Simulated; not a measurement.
# CdO (Monteponite, Fm-3m): phonons against volume, part 2 of 3

Wanted: mode Grüneisen parameters of CdO (Monteponite) and a free-energy fit over volumes.

Experimental results on record:
- heat capacity C_P per formula unit 43.7 J/mol/K near room temperature (given in “High-Throughput Prediction of Finite-Temperature Properties using the Quasi-Harmonic Approximation”, 2016, arXiv:1603.06924)

DFT PBEsol, scalar-relativistic, plane waves, PAW.

So far. Step 2 (Probe on a coarse mesh): The start is under -0.75 GPa at this level and looks like a metal on this mesh. Step 4 (Tight relaxation): The residual pressure is -0.0018 GPa, small enough for phonons.

**5. Lattice dynamics at this volume, V/V0 1**

Phonons at this volume give one point of F(V, T); meshes stay fixed along the series.

input.yaml reads:

```yaml
crystal:
  lattice:
    - [0.0, 2.3450557353, 2.3450557353]
    - [2.3450557353, 0.0, 2.3450557353]
    - [2.3450557353, 2.3450557353, 0.0]
  atoms:
    - { symbol: Cd, position: [0.0, 0.0, 0.0] }
    - { symbol: O, position: [0.5, 0.5, 0.5] }
kpoints:
  mp_grid: { grid: [16, 16, 16] }
hamiltonian:
  xc: pbesol
scf:
  occupations: { method: methfessel_paxton, width: 0.2 }
  lower_state_search: "off"
output:
  eigenvalues: true
phonons:
  method: dfpt
  qmesh: [4, 4, 4]
  temperatures: { t_max: 1000, t_step: 50 }
  qpath:
    path:
      - [[0.0, 0.0, 0.0], [0.5, 0.0, 0.5], [0.625, 0.25, 0.625]]
      - [[0.375, 0.375, 0.75], [0.0, 0.0, 0.0], [0.5, 0.5, 0.5], [0.5, 0.25, 0.75], [0.5, 0.0, 0.5]]
    npoints: 10
```

Command:

```
dft run input.yaml --threads 8 --pin off --max-ram 16384MiB --backend cpu --events-out ev --progress --plain --runs-dir out
```

Numbers of over 12 decimals in the logs are rounded to 6 here.

The program printed:

```text
[...]
Crystal: 2 atoms, lattice volume = 25.792 Å³
Basis set: ecut = 420 eV, 531 PW (Γ), exchange–correlation on 48×48×48 points (8 copies of the dense FFT grid, shifted against one another)
Bands: 17, of which v1, the nominal top of the filled ones, is band 13 counted from 1 (12 counted from 0)
Symmetry: 48 space group operations
k-points: 145 of 4096
[...]
SCF iter   1: F=—  HF=-8744.497947 eV  |F-HF|=—  |Δ(HF+E_count)|=         —  Δρ=1.63e-2  dr2=5.82e-2  ethr=1.77e-3  ⟨swp⟩=4.2  Hψ=10276  notcnv=0
[...]
SCF iter   8: F=-8744.483000 eV  HF=-8744.483000 eV  |F-HF|=0.00e0  |Δ(HF+E_count)|=    0.00e0  S|Δr|=    0.00e0  Δρ=2.60e-8  dr2=1.46e-13  ethr=1.00e-12  ⟨swp⟩=4.3  Hψ=8180  notcnv=0
SCF 1 converged in 8 iterations: F = -8744.483000 eV  dr2 = 1.46e-13
[...]
SCF iter   1: F=—  HF=-8744.483000 eV  |F-HF|=—  |Δ(HF+E_count)|=         —  Δρ=1.14e-7  dr2=2.64e-12  ethr=7.62e-9  ⟨swp⟩=3.1  Hψ=17071  notcnv=0
eigensolver tolerance schedule: the retry pair's looser diagonalisation over-reported the residual by 751858.28 of it (diagonalisation noise at an unbounded share of the residual, at the tolerance the schedule requests for it); recorded, not acted on — ethr = c·dr2/N_el stays at c = 1.0e-1
[...]
SCF iter   2: F=-8744.483000 eV  HF=-8744.483000 eV  |F-HF|=0.00e0  |Δ(HF+E_count)|=   1.68e-9  S|Δr|=    0.00e0  Δρ=5.74e-8  dr2=7.04e-13  ethr=1.00e-12  ⟨swp⟩=5.3  Hψ=9458  notcnv=0
SCF 2 converged in 2 iterations: F = -8744.483000 eV  dr2 = 7.04e-13
phonons: the bands overlap, so this run is a metal and interpolates without the dipole-dipole term. If the crystal is really an insulator or semiconductor, its LO-TO splitting is missing
NSCF: frozen V_eff on 145 k-points
[...]
DFPT response loops at q = (0, 0, 0) (fractional): preconditioner auto → Kerker (q_TF=auto, 2.732 Å⁻¹) (partly filled bands, converged f_vac=0.000); β = 1.00, the filter's whole step (`scf.mixing.beta` (0.50) is not read by the response loops under this deck's `scf.mixing.preconditioner`; to damp them name `kerker` or `kerker_dos`, under which they read `scf.mixing.beta`, and type it under 1.00, their step now; both keys bind the ground state too); Broyden in place of MSR1
[...]
SCF converged after 8 iterations
[...]
Free energy (F): -8744.483000 eV
[...]
Internal energy: -8744.485869 eV  (E = F + TS)
E sigma→0 (E₀):  -8744.483717 eV
Entropy (-TS):   0.002869 eV (1.435 meV/atom)
Fermi energy:    12.692815 eV
[...]
--- Band table (eV; the first three rows and the last of 145) ---
  k-point 0: bands = [... 9 lower, 6.2919, 11.2372, 11.2372, 11.2372, 12.1501, 26.9561, 29.5804, 29.5804]
  k-point 1: bands = [... 9 lower, 6.2598, 10.7560, 11.2965, 11.2965, 12.6885, 26.5655, 29.0206, 29.2148]
  k-point 2: bands = [... 9 lower, 6.2004, 10.0860, 11.4616, 11.4616, 13.5352, 25.4586, 28.3776, 28.3776]
  k-point 144: bands = [... 9 lower, 6.9109, 9.5891, 9.5891, 10.7392, 18.6208, 21.4588, 21.4588, 23.3160]
--- Phonons (Γ-DFPT): 2 representative perturbations + reference (Σ response iterations 8) ---
  ASR residual: 6.656e-6 → 0.000e0 eV/Å²; symmetrization residual: 8.389e-7 eV/Å²
  ASR residual per site (eV/Å²): 6.63e-6 6.66e-6
  Γ frequencies (cm⁻¹): 0.00 0.00 0.00 253.16 253.16 253.16
--- Phonons (arbitrary-q DFPT): 8 irreducible q on the 4×4×4 mesh ---
  q = [0.0000, 0.0000, 0.0000] (star 1, of the zone-centre solve; hermiticity 5.08e-7, symmetrization 3.68e-12): -0.00 -0.00 -0.00 253.16 253.16 253.16
  q = [0.0000, 0.0000, 0.2500] (star 8, 2 solved perturbations on 2176 of 4096 k-point pairs; hermiticity 1.58e-7, symmetrization 7.65e-13): 69.53 69.53 140.53 235.11 235.11 440.71
[...]
q = [0.0000, 0.2500, 0.2500] (star 6, 4 solved perturbations in 3616 linear systems a pass and spin channel, the states on 1160 of 4096 k-point pairs; hermiticity 1.47e-7, symmetrization 5.84e-13): 70.16 70.16 144.09 286.26 286.26 381.20
[...]
sum rule: each row above includes the acoustic sum rule's correction from the zone centre's row sums; it moved no ω² by more than (0.34 cm⁻¹)²
  mesh force constants: q→R imaginary residual 3.43e-18; ASR residual 6.656e-6 → 0.000e0 eV/Å²; symmetrization residual 9.770e-15 eV/Å²
  interpolated dispersion: 62 rows × 6 modes
  density of states and harmonic sums: on the 24×24×24 q-mesh, interpolated from the force constants of a 4×4×4 supercell (no non-analytic term)
  largest difference from the sums on the solved wave vectors: F 1.13e-2 eV, S 1.53e-5 and C_V 4.02e-6 eV/K
  zero-point energy: 0.081015 eV/cell   skipped modes (ω ≤ 0): 3   left out of the sums: 3.62e-5 of the cell's modes: C_V's classical limit lies that fraction below 3 k_B per atom; for a crystal, a wire or a layer, F and S can be off by more, and a phonons.interpolated_qmesh denser along its periods is the remedy for the sampling
```

The job ended after 3.4 min (8 threads of Arm Neoverse V1, shared host; peak memory 4 GiB).

This step gave:

```yaml
gamma_frequencies: 0, 0, 0, 253.2, 253.2, 253.2 cm⁻¹ (negative: imaginary)
lowest_frequency_on_the_path: 0 cm⁻¹
zero_point_energy: 0.08101 eV/cell
point_group: m-3m
highest_frequency: 456.3 cm⁻¹
debye_temperature_from_the_second_moment: 456 K
```

No LO-TO term. The phonon branches at the labelled points (cm⁻¹):

```tsv
point	branch 1	branch 2	branch 3	branch 4	branch 5	branch 6
Γ	0	0	0	253	253	253
halfway	70	70	144	286	286	381
X	93	93	148	313	313	381
halfway	95	112	145	306	330	377
U	101	136	141	283	362	363
jump to K	101	136	141	283	362	363
halfway	83	86	155	199	307	423
Γ	0	0	0	253	253	253
halfway	70	70	140	235	235	441
L	105	105	200	200	202	432
halfway	109	115	174	247	296	405
W	126	126	134	322	351	351
halfway	107	116	142	319	328	372
X	93	93	148	313	313	381
```

The phonon branches as a text plot (rows in cm⁻¹):

```
    446 |                                   ****
    427 |                       *               *****
    408 |                    *** *         *         **
    389 |      ********     *     **                   **      **
    370 |    **        *****              *                 ***
    351 |               ** *                             ***
    332 |   *          *    ***     *                   *   ***
    313 |         ******       **        *             * ********
    294 |  *   ***      **       *                    *
    275 | *****           *       ****  *            *  *
    256 |**                *         ******         * **
    237 |                   *       *      **        *
    218 |                    **  ***         **    **
    199 |                      **              ******
    180 |                    **               **     **
    161 |       ****       **  **            *         **
    142 |      *    *******      *          *            ********
    123 |    **         *  **              *          ********
    104 |   *         **********  **           *********     ***
     85 |       *******         *   *     *  **                 *
     66 |  * ***                 *       * **
     47 |   *                     ****    *
     28 | **                        **  **
      9 |**                          ****
         Γ           X  U|K            Γ         L        W     X
```

Tetrahedra on 24 24 24, mean over bins of 5 cm⁻¹. Table of phonon density of states by wavenumber; read off at these points:

```tsv
wavenumber (cm⁻¹)	phonon density of states (1/cm⁻¹/cell)
2	1.0e-5
18	3.4e-4
32	0.00135
48	0.00349
68	0.00926
82	0.0181
98	0.0421
108	0.0648
112	0.0418
128	0.0155
142	0.0135
158	0.0267
178	0.0115
192	0.00431
208	0.0108
222	0.0115
238	0.0124
252	0.0136
268	0.0153
282	0.018
288	0.0183
302	0.0179
318	0.0132
332	0.0101
348	0.00676
362	0.00299
378	0.014
382	0.0158
392	0.0150
412	0.0134
428	0.0105
442	0.00434
458	4.0e-5
```

Harmonic. Thermo, by row:

```tsv
T (K)	F_vib (meV/atom)	S (J/mol-atom/K)	C_V (J/mol-atom/K)
0	40.51	0	0
50	40.14	2.565	5.693
100	37.2	8.888	12.87
150	30.98	15.03	17.32
200	21.76	20.4	19.91
250	9.97	25.02	21.44
300	-4.06	29.02	22.39
350	-20.02	32.52	23.01
400	-37.69	35.62	23.43
450	-56.88	38.4	23.73
500	-77.44	40.91	23.95
550	-99.25	43.2	24.12
600	-122.2	45.3	24.24
650	-146.2	47.25	24.34
700	-171.1	49.06	24.43
750	-197	50.74	24.49
800	-223.7	52.33	24.54
850	-251.2	53.81	24.59
900	-279.5	55.22	24.63
950	-308.4	56.55	24.66
1000	-338.1	57.82	24.69
```

The modes has structure finer than the step of the table below, so its rows give means over 20 cm⁻¹, whole bins alone (the curve runs from -10 to 480 cm⁻¹). Peaks (cm⁻¹: height): Cd 107.1: 0.0556, 159.5: 0.0252; O 224.2: 0.0130, 242.7: 0.0146, 292.0: 0.0188, 387.6: 0.0160.

Phonopy on the run's constants, 21x21x21 mesh, Gaussian sigma 3.5 cm⁻¹. Table of modes by wavenumber; means over each step; values in 1/cm⁻¹/cell:

```tsv
wavenumber (cm⁻¹)	Cd	O
0	2.6e-5	1.9e-6
20	4.8e-4	6.6e-5
40	0.00213	2.7e-4
60	0.00620	6.7e-4
80	0.0163	0.00123
100	0.0437	0.00176
120	0.0281	8.1e-4
140	0.0118	3.9e-4
160	0.0224	5.7e-4
180	0.0109	2.7e-4
200	0.00214	0.00532
220	4.7e-4	0.0109
240	6.4e-4	0.0118
260	8.1e-4	0.0132
280	9.7e-4	0.0159
300	9.1e-4	0.0171
320	5.7e-4	0.0126
340	3.1e-4	0.00796
360	1.6e-4	0.00438
380	2.8e-4	0.0131
400	2.4e-4	0.0138
420	3.2e-4	0.0119
440	2.1e-4	0.00531
460	3.3e-5	6.0e-4
```

No LO-TO term. The modes at Γ (shares of kinetic energy by element, %):

```tsv
mode	frequency (cm⁻¹)	symmetry	Cd %	O %
1	0.0	T1u	88	12
2	0.0	T1u	88	12
3	0.0	T1u	88	12
4	253.2	T1u	12	88
5	253.2	T1u	12	88
6	253.2	T1u	12	88
```

Displacements in mode 6 (253.2 cm⁻¹), the largest set to 1:
```
Cd1 -0.14  0.07 -0.11
O2   1.00 -0.48  0.79
```

No mode is imaginary beyond numerical noise at the solved wavevectors.

**6. Single point at a scaled cell, V/V0 1.015**

Symmetry fixes every atom, so a single point at the scaled cell gives the energy and pressure of this member.

input.yaml, the sections that differ from step 5:

```yaml
crystal:
  lattice:
    - [0.0, 2.3567228713, 2.3567228713]
    - [2.3567228713, 0.0, 2.3567228713]
    - [2.3567228713, 2.3567228713, 0.0]
  atoms:
    - { symbol: Cd, position: [0.0, 0.0, 0.0] }
    - { symbol: O, position: [0.5, 0.5, 0.5] }
output:
  forces: true
  stress: true
  eigenvalues: true
# kpoints, hamiltonian, scf: as in step 5
# phonons: removed
```

The program printed:

```text
[...]
Crystal: 2 atoms, lattice volume = 26.179 Å³
Basis set: ecut = 420 eV, 531 PW (Γ), exchange–correlation on 48×48×48 points (8 copies of the dense FFT grid, shifted against one another)
Bands: 17, of which v1, the nominal top of the filled ones, is band 13 counted from 1 (12 counted from 0)
Symmetry: 48 space group operations
[...]
k-points: 145 of 4096
[...]
SCF iter   1: F=—  HF=-8744.495737 eV  |F-HF|=—  |Δ(HF+E_count)|=         —  Δρ=1.64e-2  dr2=6.03e-2  ethr=1.77e-3  ⟨swp⟩=4.2  Hψ=10287  notcnv=0
[...]
SCF iter   6: F=-8744.480402 eV  HF=-8744.480402 eV  |F-HF|=2.08e-9  |Δ(HF+E_count)|=   4.83e-8  S|Δr|=    0.00e0  Δρ=4.47e-6  dr2=3.13e-9  ethr=1.23e-10  ⟨swp⟩=2.0  Hψ=7883  notcnv=0
SCF 1 converged in 6 iterations: F = -8744.480402 eV  dr2 = 3.13e-9
[...]
SCF converged after 6 iterations
[...]
Free energy (F): -8744.480402 eV
[...]
Internal energy: -8744.483314 eV  (E = F + TS)
E sigma→0 (E₀):  -8744.481130 eV
Entropy (-TS):   0.002911 eV (1.456 meV/atom)
Fermi energy:    12.392441 eV
[...]
--- Stress (GPa, compression-positive) ---
       -2.087788      -0.000000       0.000000
        0.000000      -2.087788       0.000000
        0.000000       0.000000      -2.087788
  P = ⅓ Tr σ = -2.0878 GPa (-20.878 kbar)
--- Band table (eV; the first three rows and the last of 145) ---
  k-point 0: bands = [... 9 lower, 6.0119, 10.9961, 10.9961, 10.9961, 11.8222, 26.6500, 29.1781, 29.1781]
  k-point 1: bands = [... 9 lower, 5.9815, 10.5028, 11.0525, 11.0525, 12.3720, 26.2435, 28.6021, 28.7952]
  k-point 2: bands = [... 9 lower, 5.9249, 9.8351, 11.2098, 11.2098, 13.2137, 25.1094, 27.9519, 27.9519]
  k-point 144: bands = [... 9 lower, 6.6016, 9.3587, 9.3587, 10.4697, 18.2314, 21.1048, 21.1048, 22.9165]
```

It took 0.7 s on 8 threads; peak memory 0.36 GiB; 3.7 s of CPU time.

Numbers from this step:

- pressure: -2.088 GPa
- volume per atom: 13.09 Å³/atom

The run ends at a pressure of -2.09 GPa.

**7. Phonons, V/V0 1.015**

Phonons at this volume give one point of F(V, T); meshes stay fixed along the series.

input.yaml, the sections that differ from step 6:

```yaml
output:
  eigenvalues: true
phonons:
  method: dfpt
  qmesh: [4, 4, 4]
  temperatures: { t_max: 1000, t_step: 50 }
  qpath:
    path:
      - [[0.0, 0.0, 0.0], [0.5, 0.0, 0.5], [0.625, 0.25, 0.625]]
      - [[0.375, 0.375, 0.75], [0.0, 0.0, 0.0], [0.5, 0.5, 0.5], [0.5, 0.25, 0.75], [0.5, 0.0, 0.5]]
    npoints: 10
# crystal, kpoints, hamiltonian, scf: as in step 6
```

The program printed:

```text
[...]
Crystal: 2 atoms, lattice volume = 26.179 Å³
Basis set: ecut = 420 eV, 531 PW (Γ), exchange–correlation on 48×48×48 points (8 copies of the dense FFT grid, shifted against one another)
Bands: 17, of which v1, the nominal top of the filled ones, is band 13 counted from 1 (12 counted from 0)
Symmetry: 48 space group operations
k-points: 145 of 4096
[...]
k-point 144: bands = [... 9 lower, 6.6017, 9.3587, 9.3587, 10.4697, 18.2314, 21.1048, 21.1048, 22.9165]
[...]
ASR residual: 6.481e-6 → 0.000e0 eV/Å²; symmetrization residual: 8.023e-7 eV/Å²
  ASR residual per site (eV/Å²): 6.48e-6 4.89e-6
  Γ frequencies (cm⁻¹): 0.00 0.00 0.00 240.74 240.74 240.74
--- Phonons (arbitrary-q DFPT): 8 irreducible q on the 4×4×4 mesh ---
[...]
interpolated dispersion: 62 rows × 6 modes
[...]
[key lines of the parts left out:]
SCF converged after 8 iterations
Free energy (F): -8744.480402 eV
Fermi energy:    12.392472 eV
```

Wall time 3.5 min (8 threads); peak memory 4.1 GiB; 26 min of CPU time.

No LO-TO term. The phonon branches at the labelled points (cm⁻¹):

```tsv
point	branch 1	branch 2	branch 3	branch 4	branch 5	branch 6
Γ	0	0	0	241	241	241
halfway	70	70	139	274	274	372
X	93	93	146	302	302	370
halfway	95	110	143	295	320	366
U	99	134	138	271	352	353
jump to K	99	134	138	271	352	353
halfway	79	86	151	186	295	414
Γ	0	0	0	241	241	241
halfway	67	67	138	223	223	431
L	102	102	187	187	198	422
halfway	106	113	171	235	285	396
W	125	125	130	312	340	340
halfway	106	113	140	308	316	362
X	93	93	146	302	302	370
```

The phonon branches as a text plot (rows in cm⁻¹):

```
    436 |                                   ****
    418 |                       *               *****
    399 |                    *** *         *         **
    380 |      ******       *                          **
    362 |    **      *******      **      *                 *****
    343 |                ***                             ***
    325 |   *          **   *       *                   *   **
    306 |           ***      ***         *             * ********
    288 |  *    ****   **       **                    *
    269 |   ****         **       ** *               *  *
    251 | **               *        **  *              *
    232 |*                          ********        * *
    213 |                   *     **        ***    ***
    195 |                    ** **             ******
    176 |                      *              **     **
    158 |       ****       ******            *         **
    139 |      *    *******      *          *            ** *****
    121 |    **         *  **              *          ********
    102 |   *        ***********  **           *********     ****
     84 |       *****           *         *  **
     65 |  * ***                 ****    *  *
     46 |   *                     ****    **
     28 | **                        **  **
      9 |*                           ****
         Γ           X  U|K            Γ         L        W     X
```

No mode is imaginary beyond numerical noise at the solved wavevectors. The highest zone-centre mode (no LO–TO term) moved by -4.9 % for a volume change of +1.5 %.

**8. Single point at a scaled cell, V/V0 0.985**

Symmetry fixes every atom, so a single point at the scaled cell gives the energy and pressure of this member.

The cell differs from the one that the last finished run ended in (a 3.333 → 3.300 Å, b 3.333 → 3.300 Å, c 3.333 → 3.300 Å).

input.yaml, the sections that differ from step 7:

```yaml
crystal:
  lattice:
    - [0.0, 2.3332713367, 2.3332713367]
    - [2.3332713367, 0.0, 2.3332713367]
    - [2.3332713367, 2.3332713367, 0.0]
  atoms:
    - { symbol: Cd, position: [0.0, 0.0, 0.0] }
    - { symbol: O, position: [0.5, 0.5, 0.5] }
output:
  forces: true
  stress: true
  eigenvalues: true
# kpoints, hamiltonian, scf: as in step 7
# phonons: removed
```

The program printed:

```text
[...]
Crystal: 2 atoms, lattice volume = 25.405 Å³
Basis set: ecut = 420 eV, 531 PW (Γ), exchange–correlation on 48×48×48 points (8 copies of the dense FFT grid, shifted against one another)
Bands: 17, of which v1, the nominal top of the filled ones, is band 13 counted from 1 (12 counted from 0)
Symmetry: 48 space group operations
[...]
k-points: 145 of 4096
[...]
--- Band table (eV; the first three rows and the last of 145) ---
  k-point 0: bands = [... 9 lower, 6.5795, 11.4856, 11.4856, 11.4856, 12.4891, 27.2702, 29.9946, 29.9946]
  k-point 1: bands = [... 9 lower, 6.5455, 11.0162, 11.5480, 11.5480, 13.0165, 26.8952, 29.4503, 29.6451]
  k-point 2: bands = [... 9 lower, 6.4832, 10.3443, 11.7214, 11.7214, 13.8677, 25.8161, 28.8145, 28.8145]
  k-point 144: bands = [... 9 lower, 7.2294, 9.8281, 9.8281, 11.0187, 19.0226, 21.8238, 21.8238, 23.7278]
[key lines of the parts left out:]
SCF converged after 6 iterations
Free energy (F): -8744.480252 eV
Fermi energy:    13.003581 eV
P = ⅓ Tr σ = 2.2729 GPa (22.729 kbar)
```

It took 0.68 s on 8 threads; peak memory 0.36 GiB.

The run ends at a pressure of 2.27 GPa.

**9. Phonons, V/V0 0.985**

Phonons at this volume give one point of F(V, T); meshes stay fixed along the series.

input.yaml, the sections that differ from step 8:

```yaml
output:
  eigenvalues: true
phonons:
  method: dfpt
  qmesh: [4, 4, 4]
  temperatures: { t_max: 1000, t_step: 50 }
  qpath:
    path:
      - [[0.0, 0.0, 0.0], [0.5, 0.0, 0.5], [0.625, 0.25, 0.625]]
      - [[0.375, 0.375, 0.75], [0.0, 0.0, 0.0], [0.5, 0.5, 0.5], [0.5, 0.25, 0.75], [0.5, 0.0, 0.5]]
    npoints: 10
# crystal, kpoints, hamiltonian, scf: as in step 8
```

The program printed:

```text
[...]
Crystal: 2 atoms, lattice volume = 25.405 Å³
Basis set: ecut = 420 eV, 531 PW (Γ), exchange–correlation on 48×48×48 points (8 copies of the dense FFT grid, shifted against one another)
Bands: 17, of which v1, the nominal top of the filled ones, is band 13 counted from 1 (12 counted from 0)
Symmetry: 48 space group operations
k-points: 145 of 4096
[...]
k-point 144: bands = [... 9 lower, 7.2295, 9.8281, 9.8281, 11.0187, 19.0226, 21.8238, 21.8238, 23.7278]
[...]
ASR residual: 9.765e-6 → 0.000e0 eV/Å²; symmetrization residual: 7.322e-7 eV/Å²
  ASR residual per site (eV/Å²): 6.39e-6 9.77e-6
  Γ frequencies (cm⁻¹): 0.00 0.00 0.00 265.71 265.71 265.71
--- Phonons (arbitrary-q DFPT): 8 irreducible q on the 4×4×4 mesh ---
[...]
interpolated dispersion: 62 rows × 6 modes
[...]
[key lines of the parts left out:]
SCF converged after 8 iterations
Free energy (F): -8744.480252 eV
Fermi energy:    13.003602 eV
```

The job ended after 3.5 min (8 threads; peak memory 4 GiB).

No mode is imaginary beyond numerical noise at the solved wavevectors. The highest zone-centre mode (no LO–TO term) moved by +5.0 % for a volume change of -1.5 %.

(Part 2 of 3 ends here.)

[Logs are printed without paths, hosts, clocks, repeated set-up lines and the standing remarks that a program may print on its own settings, such as how far it seeks lower states.]

[Hosts, paths, dates, database ids (printed as entryN), source tags and the programs' standing remarks are cut or masked in the printed files.]

[A step with changed settings may run another functional than the one named; its input shows which.]

[Pressures of single members of a volume series are the stress at the run's cutoff; with an incomplete basis they can lie off −dE/dV of the same runs, and they are not shown converged.]
